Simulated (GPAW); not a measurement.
## Optical response of TiS2

Aim: the dielectric function of TiS2, and the optical constants that follow from it. The cell comes from an older database entry, whose edges can differ from later determinations, mostly by under a per cent.

Calculated with GPAW 26.7.0; DFT, LDA, plane-wave PAW (GPAW data sets), scalar-relativistic, RPA, optical limit.

The database entry behind the starting cell is an old determination (1949), so it need not match the best structure at ambient conditions.

## 1. The starting structure

Symmetry: P-3m1, No. 164, trigonal system. Conventional cell: a = 3.412 Å, b = 3.412 Å, c = 5.695 Å, α = 90.00°, β = 90.00°, γ = 120.00°. Ti has 6 S at 2.43 Å nearest. Nearest to S lie 3 Ti at 2.43 Å. Farther neighbours and most contacts between anions are not listed.

## 2. Ground state

First the ground state: is it a metal or has it a gap?

This step: DFT, LDA, plane-wave PAW (GPAW data sets), scalar-relativistic, ground state (GPAW 26.7.0).

Input file gs.py:

```python
from ase import Atoms
from ase.dft.bandgap import bandgap
from gpaw import GPAW, PW, FermiDirac

atoms = Atoms(['Ti', 'S', 'S'],
              cell=[[3.411999999993, 0.000000000000, 0.000000000000],
                    [-1.705999999996, 2.954878677706, 0.000000000000],
                    [0.000000000000, 0.000000000000, 5.695000000000]],
              scaled_positions=[[0.000000000000, 0.000000000000, 0.000000000000],
                                [0.666666666667, 0.333333333333, 0.750000000000],
                                [0.333333333333, 0.666666666667, 0.250000000000]],
              pbc=[True, True, True])
atoms.calc = GPAW(mode=PW(500), xc='LDA', kpts={'size': (9, 9, 4), 'gamma': True},
                  occupations=FermiDirac(0.05), maxiter=150, txt='gs.txt')
print('energy (eV)', atoms.get_potential_energy())
print('Fermi level (eV)', atoms.calc.get_fermi_level())
print('valence electrons', atoms.calc.get_number_of_electrons())
print('gap (eV)', bandgap(atoms.calc, output=None)[0])
print('direct gap (eV)', bandgap(atoms.calc, direct=True, output=None)[0])
atoms.calc.write('gs.gpw')
```

On the command line:

```bash
> OMP_NUM_THREADS=1 python gs.py
```

Numbers of over 12 decimals in the logs are rounded to 6 here.

Output:

```text
__  _  _
 | _ |_)|_||  |
 |__||  | ||/\| - 26.7.0

Versions:
  Python: 3.12.14
  ASE:    3.29.0
  Numpy:  2.5.5
  Scipy:  1.18.1
  Libxc:  7.0.0

Input parameters:
  mode=PW(ecut=500.0),
  kpts=MonkhorstPack(size=(9, 9, 4), gamma=True),
  maxiter=150,
  occupations=Occupations(name='fermi-dirac', width=0.05, fixmagmom=False),
  xc=XC(name='LDA')

Diagonalizing LCAO Hamiltonian
Converting LCAO to pw mode

            S

         S

       Ti

Atoms  # Å, Bohr magnetons
|   | symbol |         x |        y |        z |    initial magnetic moments |
| 0 |     Ti |  0.000000 | 0.000000 | 0.000000 | ( 0.0000,  0.0000,  0.0000) |
| 1 |      S |  1.706000 | 0.984960 | 4.271250 | ( 0.0000,  0.0000,  0.0000) |
| 2 |      S | -0.000000 | 1.969919 | 1.423750 | ( 0.0000,  0.0000,  0.0000) |

Unit cell  # Å
| periodic |         x |        y |        z |  lengths |     angles |
|      yes |  3.412000 | 0.000000 | 0.000000 | 3.412000 |  90.000000 |
|      yes | -1.706000 | 2.954879 | 0.000000 | 3.412000 |  90.000000 |
|      yes |  0.000000 | 0.000000 | 5.695000 | 5.695000 | 120.000000 |

Number of symmetries: 12
Symmetry operations  # r_c * U_cc + t_c -> r_c
|    | kind |            matrix            |
|  0 |  σ   |  1, 1, 0,  0,-1, 0,  0, 0, 1 |
|  1 |  S6  |  1, 1, 0, -1, 0, 0,  0, 0,-1 |
|  2 |  E   |  1, 0, 0,  0, 1, 0,  0, 0, 1 |
|  3 |  C2  |  1, 0, 0, -1,-1, 0,  0, 0,-1 |
|  4 |  C2  |  0, 1, 0,  1, 0, 0,  0, 0,-1 |
|  5 |  C3  |  0, 1, 0, -1,-1, 0,  0, 0, 1 |
|  6 |  S6  |  0,-1, 0,  1, 1, 0,  0, 0,-1 |
|  7 |  σ   |  0,-1, 0, -1, 0, 0,  0, 0, 1 |
|  8 |  σ   | -1, 0, 0,  1, 1, 0,  0, 0, 1 |
|  9 |  i   | -1, 0, 0,  0,-1, 0,  0, 0,-1 |
| 10 |  C3  | -1,-1, 0,  1, 0, 0,  0, 0, 1 |
| 11 |  C2  | -1,-1, 0,  0, 1, 0,  0, 0,-1 |

BZ-sampling:
  Number of BZ points: 324
  Number of IBZ points: 43

  Monkhorst-Pack size: [9, 9, 4]
  Monkhorst-Pack shift: [0.0, 0.0, 0.125]

K-points  # in reciprocal-cell coordinates
|     |                                coordinates |     weight |
|   0 | (  0.00000000,   0.00000000,   0.00000000) | 0.00308642 |
|   1 | (  0.00000000,   0.00000000,   0.25000000) | 0.00617284 |
|   2 | (  0.00000000,   0.00000000,   0.50000000) | 0.00308642 |
|   3 | (  0.11111111,   0.00000000,  -0.25000000) | 0.01851852 |
|   4 | (  0.11111111,   0.00000000,   0.00000000) | 0.01851852 |
|   5 | (  0.11111111,   0.00000000,   0.25000000) | 0.01851852 |
|   6 | (  0.11111111,   0.00000000,   0.50000000) | 0.01851852 |
|   7 | (  0.22222222,  -0.11111111,   0.00000000) | 0.01851852 |
|   8 | (  0.22222222,  -0.11111111,   0.25000000) | 0.03703704 |
|   9 | (  0.22222222,  -0.11111111,   0.50000000) | 0.01851852 |
| ... |                                            |            |
|  42 | (  0.44444444,   0.44444444,   0.50000000) | 0.01851852 |

Plane wave coefficients: 1472
Cutoff: 500.0 eV

Spin-components: 1 (collinear spins)
Bands:           19
Projectors:      16
Spin-degeneracy: 2
Datatype:        complex128

Parallelization:
  kpt:    1
  domain: 1
  band:   1

Density:
  Valence electrons: 24.0
  Components: 1
  Grid points: [18 18 30]
  Charge: 0.0  # |e|

Potential:
  Grid points: [18 18 30]

species:
  Ti:
    name:    Titanium
    id:
    Z:       22.0
    valence: 12
    core:    10
    charge:  0.0  # [|e|]
    compensation charges:
      type: gauss
      rc: 0.38  # [Å]
      lmax: 2
    cutoffs:
      filter: 2.23  # [Å]
      core: 1.02  # [Å]
    projectors
    | kind |    occ | energy [eV] | rcut [Å] |
    |   3s |  2.000 |     -62.257 |    1.270 |
    |   4s |  2.000 |      -4.593 |    1.270 |
    |   3p |  6.000 |     -38.791 |    1.058 |
    |   4p |  0.000 |      -1.536 |    1.058 |
    |   3d |  2.000 |      -4.463 |    1.058 |
    |    d |        |      22.748 |    1.058 |

    Using partial waves for Ti as LCAO basis

  S:
    name:    Sulfur
    id:
    Z:       16.0
    valence: 6
    core:    10
    charge:  0.0  # [|e|]
    compensation charges:
      type: gauss
      rc: 0.24  # [Å]
      lmax: 2
    cutoffs:
      filter: 1.77  # [Å]
      core: 1.66  # [Å]
    projectors
    | kind |    occ | energy [eV] | rcut [Å] |
    |   3s |  2.000 |     -17.278 |    0.974 |
    |   3p |  4.000 |      -7.106 |    0.979 |
    |    s |        |       9.933 |    0.974 |
    |    p |        |      20.105 |    0.979 |
    |    d |        |       0.000 |    0.900 |

    Using partial waves for S as LCAO basis

Reference energy: -44823.116946  # eV

eigensolver:
  PPCG
  Converge bands: occupied
  niter=2

density mixing:
  MSR1-Mixer
  Pratt-step length: 0.05
  Maximum mixing coefficient: 0.75
  Old densities: 10
  SVD Regularization: 0.005
  Good broyden scale: 1.0
  Trust region scale: 1.0
  Backstep threshold: 4.0
  History deletion threshold: 6.0
  Fourier metric: weight=20.0, sigma=0.015

occupation numbers:
  Fermi-Dirac:
    width: 0.0500  # eV

poisson solver:
  ecut: 4000.0  # eV

xc functional:
  name: None

convergence criteria:
- Maximum [total energy] change in last 3 cyles: 0.0005 eV / valence electron
- Maximum integral of absolute [dens]ity change: 0.0001 electrons / valence electron
- Maximum integral of absolute [eigenst]ate change: 4e-08 eV^2 / valence electron
maximum number of iterations: 150

SCF iterations
|iter     |      energy | eigst |  dens |
|iter:   1||  -21.599628 | +0.14 |       |
|iter:   2||  -21.362522 | -1.81 | -1.06 |
|iter:   3||  -20.826999 | -1.35 | -1.13 |
|iter:   4||  -20.817358 | -2.60 | -1.56 |
|iter:   5||  -20.817522c| -3.41 | -1.83 |
|iter:   6||  -20.816553c| -3.89 | -2.40 |
|iter:   7||  -20.816263c| -4.73 | -2.83 |
|iter:   8||  -20.816276c| -6.00 | -3.49 |
|iter:   9||  -20.816274c| -7.34 | -4.35c|
|iter:  10||  -20.816275c| -7.73c| -4.80c|

Converged in 10 steps
SCF loop duration: 22.542 s (2.254 s/step)
Energy contributions relative to reference atoms: (reference = -44823.116946)

Energy contributions:
  Kinetic:          15.702133
  Coulomb:         -18.595856
  Zero:              0.127143
  External:          0.000000
  Xc:              -18.046454
  Entropy:          -0.006480
  Spinorbit:         0.000000
  ----------------------------
  Free energy:     -20.819515
  Extrapolated:    -20.816275

dipole moment: (-5.476871, -9.486219, -18.282990)  # |e|*Ang

Fermi level: 5.603
Eigenvalues  # (at kpt = [0.000, 0.000, 0.000])
| band index |      eig [eV] | occ [0-2] |
|          0 |       -51.395 |     2.000 |
|          1 |       -27.946 |     2.000 |
|          2 |       -27.904 |     2.000 |
|          3 |       -27.904 |     2.000 |
|          4 |        -8.091 |     2.000 |
|          5 |        -6.386 |     2.000 |
|          6 |         0.237 |     2.000 |
|          7 |         2.863 |     2.000 |
|          8 |         2.863 |     2.000 |
|          9 |         5.612 |     0.913 |
|         10 |         5.712 |     0.206 |
|         11 |         5.712 |     0.206 |
|         12 |         6.060 |     0.000 |
|         13 |         6.060 |     0.000 |
|         14 |         6.453 |     0.000 |
|         15 |         9.073 |     0.000 |
|         16 |         9.073 |     0.000 |
|        ... |               |           |
|         18 |        12.208 |     0.000 |

No gap
No difference between direct/indirect transitions

--- standard output ---
energy (eV) -20.816275
Fermi level (eV) 5.603354
valence electrons 24.0
gap (eV) 0.0
direct gap (eV) 0.0
```

Wall time 26 s (1 thread of Arm Neoverse V1, shared host); peak memory 0.16 GiB.

Read-outs, printed or worked out from the files:

```
energy       : -20.82 eV
Fermi energy : 5.603 eV
electrons    : 24
```

There are states at the Fermi level within the smearing, so the occupations stay smeared and the carriers get a Drude term.

## 3. Bands for the response

At the fixed density, many empty bands are solved on the mesh of the response, since the spectrum sums over them.

This step: DFT, LDA, plane-wave PAW (GPAW data sets), scalar-relativistic, bands at fixed density (GPAW 26.7.0).

Input file nscf.py:

```python
from ase.dft.bandgap import bandgap
from gpaw import GPAW, FermiDirac

calc = GPAW('gs.gpw').fixed_density(kpts={'size': (18, 18, 12), 'gamma': True}, nbands=47, convergence={'bands': 41},
                                    occupations=FermiDirac(0.05), txt='nscf.txt')
print('gap (eV)', bandgap(calc, output=None)[0])
print('direct gap (eV)', bandgap(calc, direct=True, output=None)[0])
print('top band over the Fermi level (eV)', min(calc.get_eigenvalues(kpt=k)[40] for k in range(len(calc.get_ibz_k_points()))) - calc.get_fermi_level())
calc.write('full.gpw', mode='all')
```

On the command line:

```bash
> OMP_NUM_THREADS=1 python nscf.py
```

Output:

```text
Diagonalizing LCAO Hamiltonian
Converting LCAO to pw mode
convergence criteria:
- Maximum integral of absolute [eigenst]ate change: 4e-08 eV^2 / valence electron
maximum number of iterations: 150

SCF iterations
|iter     |      energy | eigst |  dens |
|iter:   1||             | +3.42 |       |
|iter:   2||             | +2.06 |       |
|iter:   3||             | +1.11 |       |
|iter:   4||             | +0.02 |       |
|iter:   5||             | -0.97 |       |
|iter:   6||             | -1.96 |       |
|iter:   7||             | -2.86 |       |
|iter:   8||             | -3.88 |       |
|iter:   9||             | -4.79 |       |
|iter:  10||             | -5.79 |       |
|iter:  11||             | -6.65 |       |
|iter:  12||             | -7.32 |       |
|iter:  13||             | -7.88c|       |
SCF steps: 13
  __  _  _
 | _ |_)|_||  |
 |__||  | ||/\| - 26.7.0

Versions:
  Python: 3.12.14
  ASE:    3.29.0
  Numpy:  2.5.5
  Scipy:  1.18.1
  Libxc:  7.0.0

Input parameters:
  mode=PW(ecut=500.0),
  convergence={'bands': 41},
  gpts=array([18, 18, 30]),
  kpts=MonkhorstPack(size=(18, 18, 12), gamma=True),
  maxiter=150,
  nbands=47,
  occupations=Occupations(name='fermi-dirac', width=0.05, fixmagmom=False),
  parallel={},
  xc=XC(name='LDA')

--- standard output ---
gap (eV) 0.0
direct gap (eV) 0.0
top band over the Fermi level (eV) 25.456008
```

Elapsed: 10 min, on 1 thread; peak memory 0.72 GiB.

[end of part 1 of 2]

[Machine, clock and banner lines and Python warnings are left out of the logs.]

[Logs are printed without paths, hosts, clocks, repeated set-up lines and the standing remarks that a program may print on its own settings, such as how far it seeks lower states.]

[Hosts, paths, dates, database ids (printed as entryN), source tags and the programs' standing remarks are cut or masked in the printed files.]
